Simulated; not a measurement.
## RbVF3: parallel and opposed starts

Aim: find out whether RbVF3 carries moments, and which collinear order costs least.

Main program and level: unnamed code; PBEsol with U = 3.2 eV on V d; plane-wave spin-polarised DFT, collinear, PAW, self-consistent single point; PAW set soft_1.

Report form: the programs' logs are mostly left out.

## Step 1: The starting structure

Symmetry: Pm-3m, No. 221, cubic system. Conventional cell: a = 4.182 Å, b = 4.182 Å, c = 4.182 Å, α = 90.00°, β = 90.00°, γ = 90.00°. Nearest to Rb lie 12 F at 2.96 Å. Nearest to V lie 6 F at 2.09 Å. Nearest to F lie 2 V at 2.09 Å and 4 Rb at 2.96 Å. Farther neighbours and most contacts between anions are not listed.

Structure file:

```cif
data_structure
_symmetry_space_group_name_H-M 'Pm-3m'
_symmetry_Int_Tables_number 221
_cell_length_a 4.1820
_cell_length_b 4.1820
_cell_length_c 4.1820
_cell_angle_alpha 90.000
_cell_angle_beta 90.000
_cell_angle_gamma 90.000
_cell_volume 73.14
loop_
_atom_site_label
_atom_site_type_symbol
_atom_site_symmetry_multiplicity
_atom_site_Wyckoff_symbol
_atom_site_fract_x
_atom_site_fract_y
_atom_site_fract_z
_atom_site_occupancy
Rb1 Rb 1 a 0.00000 0.00000 0.00000 1
V1 V 1 b 0.50000 0.50000 0.50000 1
F1 F 3 c 0.50000 0.50000 0.00000 1
```

## Step 2: Order 1, typed as ferro +

A self-consistent run from these starting moments shows which magnetic state they lead to.

All moments start parallel, the simplest order.

input.yaml

```yaml
crystal:
  lattice:
    - [4.182, 0.0, 0.0]
    - [0.0, 4.182, 0.0]
    - [0.0, 0.0, 4.182]
  atoms:
    - { symbol: Rb, position: [0.0, 0.0, 0.0] }
    - { symbol: V, position: [0.5, 0.5, 0.5], spin: 2.0 }
    - { symbol: F, position: [0.5, 0.5, 0.0] }
    - { symbol: F, position: [0.0, 0.5, 0.5] }
    - { symbol: F, position: [0.5, 0.0, 0.5] }
magnetization:
  spin_polarized: true
kpoints:
  mp_grid: { grid: [8, 8, 8] }
hamiltonian:
  xc: pbesol
  hubbard:
    sites: [{ species: V, l: d, u_eff: 3.2 }]
    projectors: ortho-atomic
  pseudopotentials: { kind: paw, paw: { folder: soft_1 }, xc_functional: pbe }
scf:
  occupations: { method: fermi_dirac, width: 0.05 }
checkpoint:
  write: ground.run
  compress: false
  write_wavefunctions: false
  write_every: 100000
```

Run with:

```
dft run input.yaml --threads 4 --pin off --max-ram 8192MiB --backend cpu --events-out ev --progress --plain --runs-dir out
```

Wall time 5.5 s (4 threads of Intel Xeon Platinum 8488C (Sapphire Rapids), shared host); peak memory 0.5 GiB; 10 s of CPU time.

Site moment by atom:

| atom | site moment (μB) |
| --- | --- |
| Rb1 | 0.00 |
| V2 | 2.25 |
| F3 | 0.02 |
| F4 | 0.02 |
| F5 | 0.02 |

The run ends ferromagnetic, with moments up to 2.25 μB.

## Step 3: Run 2 (antiferro q=(1/2,1/2,1/2) +−)

Wavevectors q are in fractions of the reciprocal vectors of the first cell as typed.

Opposed moments come next; the k mesh has the same density, so that energies compare.

The shells start from the occupation matrices of the lowest run so far, in the hope that the orders share one orbital state.

This order needs a doubled cell of 10 atoms.

input.yaml

```yaml
crystal:
  lattice:
    - [8.364, 0.0, 0.0]
    - [4.182, 4.182, 0.0]
    - [4.182, 0.0, 4.182]
  atoms:
    - { symbol: Rb, position: [0.0, 0.0, 0.0] }
    - { symbol: Rb, position: [0.5, 0.0, 0.0] }
    - { symbol: V, position: [0.75, 0.5, 0.5], spin: 2.0 }
    - { symbol: V, position: [0.25, 0.5, 0.5], spin: -2.0 }
    - { symbol: F, position: [0.0, 0.5, 0.0] }
    - { symbol: F, position: [0.5, 0.5, 0.0] }
    - { symbol: F, position: [0.5, 0.5, 0.5] }
    - { symbol: F, position: [0.0, 0.5, 0.5] }
    - { symbol: F, position: [0.0, 0.0, 0.5] }
    - { symbol: F, position: [0.5, 0.0, 0.5] }
magnetization:
  spin_polarized: true
kpoints:
  mp_grid: { grid: [4, 8, 8] }
hamiltonian:
  xc: pbesol
  hubbard:
    occupation_matrices:
      a1_more:
        matrix:
          - [0.1065, 0.0, 0.0, 0.0, 0.0]
          - [0.0, 0.9966, 0.0, 0.0, 0.0]
          - [0.0, 0.0, 0.9966, 0.0, 0.0]
          - [0.0, 0.0, 0.0, 0.1065, 0.0]
          - [0.0, 0.0, 0.0, 0.0, 0.9966]
      a1_less:
        matrix:
          - [0.0892, 0.0, 0.0, 0.0, 0.0]
          - [0.0, 0.0343, 0.0, 0.0, 0.0]
          - [0.0, 0.0, 0.0343, 0.0, 0.0]
          - [0.0, 0.0, 0.0, 0.0892, 0.0]
          - [0.0, 0.0, 0.0, 0.0, 0.0343]
    sites:
      - { site: 2, l: d, u_eff: 3.2, starting_ns: [{ spin: up, occupation_matrix: a1_more }, { spin: down, occupation_matrix: a1_less }] }
      - { site: 3, l: d, u_eff: 3.2, starting_ns: [{ spin: up, occupation_matrix: a1_less }, { spin: down, occupation_matrix: a1_more }] }
    projectors: ortho-atomic
  pseudopotentials: { kind: paw, paw: { folder: soft_1 }, xc_functional: pbe }
scf:
  occupations: { method: fermi_dirac, width: 0.05 }
  lower_state_search: "off"
checkpoint:
  write: ground.run
  compress: false
  write_wavefunctions: false
  write_every: 100000
```

It took 2.6 s on 4 threads; peak memory 0.73 GiB; 9.4 s of CPU time.

Site moment by atom:

| atom | site moment (μB) |
| --- | --- |
| Rb1 | 0.00 |
| Rb2 | 0.00 |
| V3 | 2.25 |
| V4 | -2.25 |
| F5 | 0.00 |
| F6 | 0.00 |
| F7 | 0.00 |
| F8 | 0.00 |
| F9 | 0.00 |
| F10 | 0.00 |

The run ends antiferromagnetic, with moments up to 2.25 μB, 6.62 meV an atom below the first run in free energy.

## Step 4: Start 3: antiferro q=(0,0,1/2) +−

The density is converged from the given moments; the state reached depends on that start.

The shells start from the occupation matrices of the lowest run so far, in the hope that the orders share one orbital state.

The cell is doubled to 10 atoms to hold this order.

This run holds the same structure in another cell (a 8.364 → 4.182 Å, b 5.914 → 4.182 Å, c 5.914 → 8.364 Å, α 60.0 → 90.0°, β 45.0 → 90.0°, γ 45.0 → 90.0°).

input.yaml

```yaml
crystal:
  lattice:
    - [4.182, 0.0, 0.0]
    - [0.0, 4.182, 0.0]
    - [0.0, 0.0, 8.364]
  atoms:
    - { symbol: Rb, position: [0.0, 0.0, 0.0] }
    - { symbol: Rb, position: [0.0, 0.0, 0.5] }
    - { symbol: V, position: [0.5, 0.5, 0.25], spin: 2.0 }
    - { symbol: V, position: [0.5, 0.5, 0.75], spin: -2.0 }
    - { symbol: F, position: [0.5, 0.5, 0.0] }
    - { symbol: F, position: [0.5, 0.5, 0.5] }
    - { symbol: F, position: [0.0, 0.5, 0.25] }
    - { symbol: F, position: [0.0, 0.5, 0.75] }
    - { symbol: F, position: [0.5, 0.0, 0.25] }
    - { symbol: F, position: [0.5, 0.0, 0.75] }
magnetization:
  spin_polarized: true
kpoints:
  mp_grid: { grid: [8, 8, 4] }
hamiltonian:
  xc: pbesol
  hubbard:
    occupation_matrices:
      a1_more:
        matrix:
          - [0.1088, 0.0, 0.0, 0.0, 0.0]
          - [0.0, 0.9954, 0.0, 0.0, 0.0]
          - [0.0, 0.0, 0.9954, 0.0, 0.0]
          - [0.0, 0.0, 0.0, 0.1088, 0.0]
          - [0.0, 0.0, 0.0, 0.0, 0.9954]
      a1_less:
        matrix:
          - [0.0873, 0.0, 0.0, 0.0, 0.0]
          - [0.0, 0.0373, 0.0, 0.0, 0.0]
          - [0.0, 0.0, 0.0373, 0.0, 0.0]
          - [0.0, 0.0, 0.0, 0.0873, 0.0]
          - [0.0, 0.0, 0.0, 0.0, 0.0373]
    sites:
      - { site: 2, l: d, u_eff: 3.2, starting_ns: [{ spin: up, occupation_matrix: a1_more }, { spin: down, occupation_matrix: a1_less }] }
      - { site: 3, l: d, u_eff: 3.2, starting_ns: [{ spin: up, occupation_matrix: a1_less }, { spin: down, occupation_matrix: a1_more }] }
    projectors: ortho-atomic
  pseudopotentials: { kind: paw, paw: { folder: soft_1 }, xc_functional: pbe }
scf:
  occupations: { method: fermi_dirac, width: 0.05 }
  lower_state_search: "off"
checkpoint:
  write: ground.run
  compress: false
  write_wavefunctions: false
  write_every: 100000
```

Wall time 5.2 s (4 threads); peak memory 0.93 GiB.

Site moment by atom:

| atom | site moment (μB) |
| --- | --- |
| Rb1 | 0.00 |
| Rb2 | 0.00 |
| V3 | 2.25 |
| V4 | -2.25 |
| F5 | 0.00 |
| F6 | 0.00 |
| F7 | 0.02 |
| F8 | -0.02 |
| F9 | 0.02 |
| F10 | -0.02 |

The run ends antiferromagnetic, with moments up to 2.25 μB, 2.18 meV an atom below the first run in free energy.

## Step 5: Order 4, typed as antiferro q=(0,1/2,1/2) +−

To compare like with like, the orbital state of the lowest run so far is carried over.

This order needs a doubled cell of 10 atoms.

This run holds the same structure in another cell (b 4.182 → 8.364 Å, c 8.364 → 5.914 Å, α 90.0 → 45.0°).

input.yaml, the sections that differ from step 4:

```yaml
crystal:
  lattice:
    - [4.182, 0.0, 0.0]
    - [0.0, 8.364, 0.0]
    - [0.0, 4.182, 4.182]
  atoms:
    - { symbol: Rb, position: [0.0, 0.0, 0.0] }
    - { symbol: Rb, position: [0.0, 0.5, 0.0] }
    - { symbol: V, position: [0.5, 0.0, 0.5], spin: 2.0 }
    - { symbol: V, position: [0.5, 0.5, 0.5], spin: -2.0 }
    - { symbol: F, position: [0.5, 0.25, 0.0] }
    - { symbol: F, position: [0.5, 0.75, 0.0] }
    - { symbol: F, position: [0.0, 0.0, 0.5] }
    - { symbol: F, position: [0.0, 0.5, 0.5] }
    - { symbol: F, position: [0.5, 0.75, 0.5] }
    - { symbol: F, position: [0.5, 0.25, 0.5] }
kpoints:
  mp_grid: { grid: [8, 4, 8] }
# magnetization, hamiltonian, scf, checkpoint: as in step 4
```

It took 4.6 s on 4 threads; peak memory 0.94 GiB.

The run ends antiferromagnetic, with moments up to 2.25 μB, 4.42 meV an atom below the first run in free energy.

## Step 6: Run 5 (ferro +)

An open shell under U can end in several orbital states, so this order is run again from the occupation matrices of the lowest run so far.

input.yaml

```yaml
crystal:
  lattice:
    - [4.182, 0.0, 0.0]
    - [0.0, 4.182, 0.0]
    - [0.0, 0.0, 4.182]
  atoms:
    - { symbol: Rb, position: [0.0, 0.0, 0.0] }
    - { symbol: V, position: [0.5, 0.5, 0.5], spin: 2.0 }
    - { symbol: F, position: [0.5, 0.5, 0.0] }
    - { symbol: F, position: [0.0, 0.5, 0.5] }
    - { symbol: F, position: [0.5, 0.0, 0.5] }
magnetization:
  spin_polarized: true
kpoints:
  mp_grid: { grid: [8, 8, 8] }
hamiltonian:
  xc: pbesol
  hubbard:
    occupation_matrices:
      a1_more:
        matrix:
          - [0.1088, 0.0, 0.0, 0.0, 0.0]
          - [0.0, 0.9954, 0.0, 0.0, 0.0]
          - [0.0, 0.0, 0.9954, 0.0, 0.0]
          - [0.0, 0.0, 0.0, 0.1088, 0.0]
          - [0.0, 0.0, 0.0, 0.0, 0.9954]
      a1_less:
        matrix:
          - [0.0873, 0.0, 0.0, 0.0, 0.0]
          - [0.0, 0.0373, 0.0, 0.0, 0.0]
          - [0.0, 0.0, 0.0373, 0.0, 0.0]
          - [0.0, 0.0, 0.0, 0.0873, 0.0]
          - [0.0, 0.0, 0.0, 0.0, 0.0373]
    sites:
      - { site: 1, l: d, u_eff: 3.2, starting_ns: [{ spin: up, occupation_matrix: a1_more }, { spin: down, occupation_matrix: a1_less }] }
    projectors: ortho-atomic
  pseudopotentials: { kind: paw, paw: { folder: soft_1 }, xc_functional: pbe }
scf:
  occupations: { method: fermi_dirac, width: 0.05 }
  lower_state_search: "off"
checkpoint:
  write: ground.run
  compress: false
  write_wavefunctions: false
  write_every: 100000
```

Run time: 2.2 s. Hardware: 4 threads; peak memory 0.49 GiB; 8 s of CPU time.

The run ends ferromagnetic, with moments up to 2.25 μB.

It ends on the same state as the earlier run of this order.

## Step 7: Energies of the orders

Lowest of the starts tried; no proof of the ground state. Ranking, by row:

| typed order | final state | order kept | energy over the lowest (meV an atom) | energy (meV a magnetic atom) | largest moment (μB) | net moment (μB a cell) | atoms |
| --- | --- | --- | --- | --- | --- | --- | --- |
| antiferro q=(1/2,1/2,1/2) +- | antiferromagnetic | yes | 0 | 0 | 2.246 | 0 | 10 |
| antiferro q=(0,1/2,1/2) +- | antiferromagnetic | yes | 2.203 | 11.02 | 2.247 | 0 | 10 |
| antiferro q=(0,0,1/2) +- | antiferromagnetic | yes | 4.437 | 22.19 | 2.248 | 0 | 10 |
| ferro + | ferromagnetic | yes | 6.618 | 33.09 | 2.249 | 3 | 5 |

## Step 8: Do the couplings give these energies?

Couplings from a run on the lowest state (constrained moments), the nearest shells, then any above a tenth of the largest J:

| pair | distance (Å) | mean J (meV) | range within the shell (meV) |
| --- | --- | --- | --- |
| V–V | 4.18 | -2.79 | 0 |
| V–V | 5.91 | 0.00396 | 0 |
| V–V | 7.24 | -0.00225 | 0 |
| V–V | 8.36 | 6.0e-4 | 0 |
| V–V | 9.35 | 5.0e-5 | 0 |

With E = −Σ J e·e over ordered pairs, summed pair by pair out to 10.24 Å, the orders cost (meV a magnetic atom):

| typed order | self-consistent | from the couplings |
| --- | --- | --- |
| antiferro q=(1/2,1/2,1/2) +- | 0.0 | 0.0 |
| antiferro q=(0,1/2,1/2) +- | 11.0 | 11.3 |
| antiferro q=(0,0,1/2) +- | 22.2 | 22.4 |
| ferro + | 33.1 | 33.5 |

## Step 9: Summary of results

| Item | Value |
| --- | --- |
| lowest state found | antiferromagnetic (typed antiferro q=(1/2,1/2,1/2) +−) |
| largest site moment in that state | 2.25 μB |
| net moment a cell in that state | 0 μB |
| next state | antiferromagnetic, 11.0 meV a magnetic atom higher |

Of the runs that finished, the antiferromagnetic state from the start «antiferro q=(1/2,1/2,1/2) +−» lies lowest, with moments up to 2.25 μB, 11 meV a magnetic atom below the next, another antiferromagnetic state. The moments on V change by no more than 1 % between the orders, so they keep their size. The couplings rank the orders as the self-consistent runs do; the largest miss is 0.409 meV, on an order at 33.1 meV.

Caveats: Only 4 distinct collinear end states were compared; further patterns, canted and longer-period orders are not in the ranking. The cell is a database entry; whether it is the phase that this substance takes at low temperature was not checked, so the results belong to this structure alone. The program's own search for lower states was off in the run that this rests on.

[Logs and program files are shortened in this print: banners, set-up blocks, solver, clock and traceback lines can be left out without a mark of their own.]

[Logs are printed without paths, hosts, clocks, repeated set-up lines and the standing remarks that a program may print on its own settings, such as how far it seeks lower states.]

[Hosts, paths, dates, database ids (printed as entryN), source tags and the programs' standing remarks are cut or masked in the printed files.]

[Where a cell is said to come from a database of computed structures, the database is the Materials Project.]
